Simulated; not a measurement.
# Charge state +1 of W_Si in SiO2 (P3_121), part 2 of 2

One charge state (+1) of a substitutional impurity in SiO2 (P3_121), run in a cell of 72 host atoms with 1 Si taken out and 1 W put in.

Plane-wave PAW DFT, r2SCAN; relaxation and single points of a defect supercell at fixed charge in a uniform background.

So far: Starting point; Relaxing the atoms, r2SCAN.

### Step 2. Relaxing the atoms, r2SCAN (continued)

Level of this step: plane-wave PAW DFT, r2SCAN; relaxation of all atoms of a defect supercell at fixed charge in a uniform background; PAW set soft_1.

Relaxation path:

| step | energy less that of the first step (eV) | largest force component (eV/Å) |
| --- | --- | --- |
| 1 | 0.0000 | 18.7871 |
| 2 | -7.5184 | 3.1125 |
| 3 | -9.4833 | 0.7511 |
| 4 | -9.5003 | 0.8603 |
| 5 | -9.5776 | 0.2351 |
| 6 | -9.5978 | 0.0813 |
| 7 | -9.5994 | 0.0098 |
| 8 | -9.5994 | 0.0098 |

The atoms that moved most (Å, from the sites as typed, ahead of the random displacement, the mean shift of all atoms taken out):

| atom | dx | dy | dz | length |
| --- | --- | --- | --- | --- |
| O16 | 0.111 | 0.116 | 0.297 | 0.337 |
| O4 | 0.044 | 0.147 | -0.296 | 0.333 |
| O14 | -0.232 | 0.189 | 0.028 | 0.300 |
| O9 | 0.279 | -0.095 | -0.029 | 0.296 |
| Si30 | -0.215 | 0.130 | 0.124 | 0.280 |
| Si38 | 0.218 | -0.119 | -0.123 | 0.277 |
| O34 | -0.189 | 0.123 | 0.097 | 0.245 |
| O40 | 0.198 | -0.101 | -0.096 | 0.242 |

The largest force component ends at 0.0098 eV/Å, within the tolerance of 0.02 eV/Å. The energy fell by 9.60 eV, counted from the randomly displaced start.

Neighbours of W10 at the end:

| atom | distance (Å) |
| --- | --- |
| O14 | 1.816 |
| O9 | 1.817 |
| O16 | 1.830 |
| O4 | 1.830 |
| Si2 | 3.249 |
| Si12 | 3.250 |
| Si38 | 3.292 |
| Si30 | 3.296 |

### Step 3. Levels and charges at this geometry

The relaxed structure is kept and the sampling changed to a 2×2×2 shifted mesh. This run also reports how far each state near the gap is spread, and the spin density at the nuclei.

The sampling is now a 2×2×2 shifted mesh.

qp1_M1.point/input.yaml reads:

```yaml
crystal:
  checkpoint: "../qp1_M1.relax.run"
  host: checkpoint
total_charge: 1
basis:
  ecutwfc: 500
  xc_grid: 2
hamiltonian:
  xc: r2scan
  pseudopotentials: { kind: paw, paw: { folder: soft_1 } }
kpoints:
  mp_grid: { grid: [2, 2, 2], shift: [0.5, 0.5, 0.5] }
magnetization:
  spin_polarized: true
  initial_magnetization: 1
  spin_locking: { lock_magnetization: hard }
scf:
  occupations: { method: fermi_dirac, width: 0.01 }
  max_iter: 80
output:
  forces: true
  eigenvalues: true
  charged_corrections:
    epsilon: [2.49, 2.49, 2.52]
    static_epsilon: [4.64, 4.64, 4.86]
    defect_position: [0.265514, 0.265514, 0.5]
  eigenstates: { localisation: true }
  populations: true
  efg: {}
checkpoint:
  read: "../qp1_M1.relax.run"
  write: "../qp1_M1.point.run"
  compress: false
  write_wavefunctions: false
  write_every: 100000
```

Run with:

```console
$ dft run input.yaml --threads 4 --pin off --max-ram 15073MiB --backend cpu --events-out ev --progress --plain --runs-dir out
```

Numbers of over 12 decimals in the logs are rounded to 6 here.

What it wrote:

```text
[...]
crystal.checkpoint: the structure is that of <dir>, a `relax` run, at its step 8: its result, under r2scan at a charge of 1 e; 72 atoms read, 1 with a starting moment; crystal.structure_sha256 for this input is
W: output.efg is read without spin–orbit coupling, which moves field gradients at and beside such atoms by some per cent and up to a factor of two; PAW files take it under magnetization.noncollinear and magnetization.spin_orbit
[...]
Crystal: 72 atoms, lattice volume = 908.797 Å³
Basis set: ecut = 500 eV, 23025 PW (Γ), exchange–correlation on 144×144×160 points (8 copies of the dense FFT grid, shifted against one another)
Bands: 269, of which v1, the nominal top of the filled ones, is band 197 counted from 1 (196 counted from 0)
Symmetry: 1 space group operations
[...]
k-points: 4 of 8 (time reversal used)
[...]
Stability of the state it starts from, as read at its close in the collinear treatment: not read, because the mixer in use, unlike msr1, does not test its closes by its own steps (another_mixer); its run was given moments
Starting moments: Σ|m| = 1 μB on 1 of 72 sites; this step starts from the density that it was given
[...]
SCF iter   5: F=-52481.909201 eV  HF=-52481.909201 eV  |F-HF|=8.99e-9  |Δ(HF+E_count)|=   3.40e-8  Δρ=1.11e-6 (↑1.10e-6 ↓1.11e-6)  dr2=4.36e-8  dr2_τ=3.59e-10  dr2_m=1.10e-10  M=1.000 μB ∫|m|=1.067 μB  ethr=2.54e-11  ⟨swp⟩=6.8  Hψ=7084  notcnv=0
SCF 1 converged in 5 iterations: F = -52481.909201 eV  dr2 = 4.36e-8
[...]
this state was not tested for a lower state beside it, because the mixer in use, unlike msr1, does not test its closes by its own steps (another_mixer; see scf.mixing.algorithm and scf.lower_state_search)
SCF converged after 5 iterations
Magnetization: 1.0000 μB (197.0000 up, 196.0000 down)
Absolute magnetization: 1.0729 μB (∫|ρ↑−ρ↓|, with the PAW one-centre terms)
[...]
Per-site moments (μB) at R_I (Å): [(-2.0246747105087117e-6, 0.667008), (0.000416286, 0.659208), (7.141584144518296e-5, 0.663221), [... 69 left out ...]
Free energy (F): -52481.909201 eV
[...]
Internal energy: -52481.909201 eV  (E = F + TS)
E sigma→0 (E₀):  -52481.909201 eV
Fermi energy:    5.847510 (↑ 5.847510, ↓ 4.530651) eV
[...]
--- Forces (eV/Å), atoms counted from 1 ---
  atom   1  Si    -0.00383540    -0.00143777    -0.00015530
  atom   2  Si    -0.00448775    -0.00164057    -0.00966435
  [... 1 atom left out ...]
  atom   4  O      0.00394085    -0.00569877     0.00992295
  [... 4 atoms left out ...]
  atom   9  O     -0.00109916    -0.00134332    -0.01145432
  atom  10  W      0.00460519     0.00494721    -0.00303527
  [... 1 atom left out ...]
  atom  12  Si     0.00005322    -0.00353113     0.01069364
  [... 1 atom left out ...]
  atom  14  O      0.00015919     0.00861362     0.01057599
  [... 1 atom left out ...]
  atom  16  O     -0.01218772     0.00000039    -0.00946242
  [... 13 atoms left out ...]
  atom  30  Si     0.00016903    -0.00566433    -0.00037294
  [... 7 atoms left out ...]
  atom  38  Si    -0.00171413    -0.00347339     0.00241795
  [... 6 atoms left out ...]
  atom  45  O     -0.00058371     0.00173869     0.00236684
  [... 27 atoms left out ...]
  max |Σ_I F_I| component: 1.24e-3 eV/Å
--- PAW observables at the nuclei: V_zz in 10²¹ V/m², potentials from the cell's mean, atoms counted from 1 ---
  [... 2 lines on atoms farther from the defect left out ...]
  atom   2  Si V_zz =    +2.634587   η = 0.3821   by run symmetry: allowed
            electrostatic potential = -1354.255061 V   contact ρ = 12845.490808 e/Å³   contact ρ_s (e/Å³): all electrons +0.002272, valence +0.003196
  [... 2 lines on atoms farther from the defect left out ...]
  atom   4  O  V_zz =    +6.791755   η = 0.7367   by run symmetry: allowed
[...]
atom   9  O  V_zz =    +6.804863   η = 0.5911   by run symmetry: allowed
[...]
atom  10  W  V_zz =    -8.610280   η = 0.1071   by run symmetry: allowed
[...]
atom  12  Si V_zz =    +2.639549   η = 0.3805   by run symmetry: allowed
[...]
atom  14  O  V_zz =    +6.833373   η = 0.5963   by run symmetry: allowed
[...]
atom  16  O  V_zz =    +6.787055   η = 0.7343   by run symmetry: allowed
[...]
atom  30  Si V_zz =    +3.091619   η = 0.4200   by run symmetry: allowed
[...]
atom  38  Si V_zz =    +3.083862   η = 0.4160   by run symmetry: allowed
[...]
atom  45  O  V_zz =    +8.772682   η = 0.2469   by run symmetry: allowed
[...]
F Makov-Payne    = n/a  (the rows are of the electrons' constant alone; dft place-levels tells what screens the charge)
[...]
--- Band table (eV; the first three rows and the last of 8) ---
[...]
[... further k-points left out ...]
--- Löwdin populations: 72 sites ---
  site symbol       q [e]    m [muB]
     0     Si      2.1931     0.0001
     1     Si      2.2105     0.0022
  [... 1 atom left out ...]
     3      O      6.6583     0.0487
  [... 4 atoms left out ...]
     8      O      6.6467     0.0334
     9      W     12.1005     0.7855
  [... 1 atom left out ...]
    11     Si      2.2105     0.0022
  [... 1 atom left out ...]
    13      O      6.6465     0.0338
  [... 1 atom left out ...]
    15      O      6.6581     0.0486
  [... 13 atoms left out ...]
    29     Si      2.2108     0.0069
  [... 7 atoms left out ...]
    37     Si      2.2111     0.0070
  [... 6 atoms left out ...]
    44      O      6.7893    -0.0001
  [... 27 atoms left out ...]
  spilling = 0.013081 (of n_electrons = 393.000000)
```

It took 4.1 min on 4 threads of Arm Neoverse V1, shared host; peak memory 6.2 GiB.

Under r2SCAN at a 2×2×2 shifted mesh the largest force component on this structure is 0.01 eV/Å.

From eigenstates.tsv, first k-point; energies on the run's zero. The participation number counts the atoms that a state is spread over, of 72; bands count from 0.

| spin | band | energy (eV) | occupation | participation | largest share on | share |
| --- | --- | --- | --- | --- | --- | --- |
| down | 190 | 2.141 | 1.00 | 33.4 | O72 | 0.06 |
| down | 191 | 2.197 | 1.00 | 31.8 | O23 | 0.06 |
| down | 192 | 2.229 | 1.00 | 32.5 | O41 | 0.07 |
| down | 193 | 2.248 | 1.00 | 28.9 | O53 | 0.06 |
| down | 194 | 2.274 | 1.00 | 35.0 | O63 | 0.06 |
| down | 195 | 2.304 | 1.00 | 26.0 | O67 | 0.07 |
| down | 196 | 6.752 | 0.00 | 2.7 | W10 | 0.58 |
| down | 197 | 7.216 | 0.00 | 2.5 | W10 | 0.61 |
| down | 198 | 7.739 | 0.00 | 2.8 | W10 | 0.57 |
| down | 199 | 8.025 | 0.00 | 2.9 | W10 | 0.57 |
| down | 200 | 9.151 | 0.00 | 3.6 | W10 | 0.49 |
| up | 191 | 2.195 | 1.00 | 31.6 | O23 | 0.06 |
| up | 192 | 2.228 | 1.00 | 32.1 | O41 | 0.07 |
| up | 193 | 2.247 | 1.00 | 28.8 | O53 | 0.06 |
| up | 194 | 2.273 | 1.00 | 34.7 | O63 | 0.06 |
| up | 195 | 2.303 | 1.00 | 25.6 | O67 | 0.07 |
| up | 196 | 5.300 | 1.00 | 2.8 | W10 | 0.56 |
| up | 197 | 6.394 | 0.00 | 2.8 | W10 | 0.57 |
| up | 198 | 7.456 | 0.00 | 2.8 | W10 | 0.57 |
| up | 199 | 7.821 | 0.00 | 2.9 | W10 | 0.57 |
| up | 200 | 8.830 | 0.00 | 3.6 | W10 | 0.50 |
| up | 201 | 9.587 | 0.00 | 45.0 | W10 | 0.06 |

Under r2SCAN at the first k-point of a 2×2×2 shifted mesh, the highest filled state is spin up, spread over 3 of 72 atoms, and the lowest empty one, 1.09 eV above it, is spin up, spread over 3 of 72 atoms.

Löwdin populations of the atoms near the centre, and their excess over far atoms of the same element, which can also hold differences between inequivalent host sites (the log counts sites from 0):

| atom | distance from the centre (Å) | electrons | excess |
| --- | --- | --- | --- |
| W10 | 0.10 | 12.100 | - |
| O4 | 1.78 | 6.658 | -0.128 |
| O16 | 1.79 | 6.658 | -0.128 |
| O14 | 1.87 | 6.647 | -0.140 |
| O9 | 1.87 | 6.647 | -0.140 |
| Si2 | 3.20 | 2.211 | 0.017 |
| Si12 | 3.21 | 2.210 | 0.017 |
| Si38 | 3.32 | 2.211 | 0.017 |

The largest moments in the atoms' spheres: W10 0.33, O4 0.04, O16 0.04, O14 0.03, O9 0.03, O15 0.00 μB.

Isotropic hyperfine couplings from the contact spin densities (Fermi contact term with core polarisation, no dipolar part), the largest:

| atom | isotope | distance from the centre (Å) | contact spin density (e/Å³) | A (MHz) |
| --- | --- | --- | --- | --- |
| W10 | 183W | 0.10 | 6.55 | 182.9 |
| O9 | 17O | 1.87 | 0.189 | -16.9 |
| O14 | 17O | 1.87 | 0.188 | -16.9 |
| Si38 | 29Si | 3.32 | 0.0902 | -11.9 |
| Si30 | 29Si | 3.32 | 0.0875 | -11.5 |
| O4 | 17O | 1.78 | 0.0668 | -6.0 |
| O16 | 17O | 1.79 | 0.0656 | -5.9 |
| O8 | 17O | 3.64 | 0.0439 | -3.9 |
| O15 | 17O | 3.65 | 0.0438 | -3.9 |
| O33 | 17O | 4.25 | 0.0127 | -1.1 |

### Step 4. Outcome

| Quantity | Value |
| --- | --- |
| charge | +1 |
| total moment | 1.00 μB, locked in the input |
| energy gained in the first finished relaxation of this state as set up | 9.60 eV, from the randomly displaced start |
| largest displacement from the ideal sites | 0.34 Å |
| neighbours of W10 | O 1.82, O 1.82, O 1.83, O 1.83, Si 3.25, Si 3.25, Si 3.29, Si 3.30 Å |
| move of W10 off its site | 0.10 Å |
| highest filled state at the first k-point | spin up, spread over 3 of 72 atoms |
| lowest empty state at the first k-point | 1.09 eV above it, spin up, spread over 3 of 72 atoms |
| largest contact hyperfine coupling | 183 MHz (183W, W10) |

At charge +1 the cell relaxes by 9.60 eV from its start (a figure that depends in part on that start) in its first finished relaxation; after the last one (r2SCAN) atoms stand up to 0.34 Å from the ideal sites; at the first k-point the highest filled state is spread over 3 of 72 atoms and the lowest empty one lies 1.09 eV above it. The energy fell by 9.599 eV from the randomly displaced start; against the sites as typed, O16 ends farthest off, by 0.34 Å, once the mean shift is taken out. Limits: r2SCAN makes the gap too small and tends to spread out bound carriers; spin–orbit coupling, which can matter with heavy atoms, is left out.

[Logs are printed without paths, hosts, clocks, repeated set-up lines and the standing remarks that a program may print on its own settings, such as how far it seeks lower states.]

[Hosts, paths, dates, database ids (printed as entryN), source tags and the programs' standing remarks are cut or masked in the printed files.]

[A defect's name tells the site on which it was built; relaxed atoms can leave that site.]

[For some hosts the program warned that the k-mesh of the response run may be too coarse for force constants and the static dielectric constant; such warnings are not shown here.]
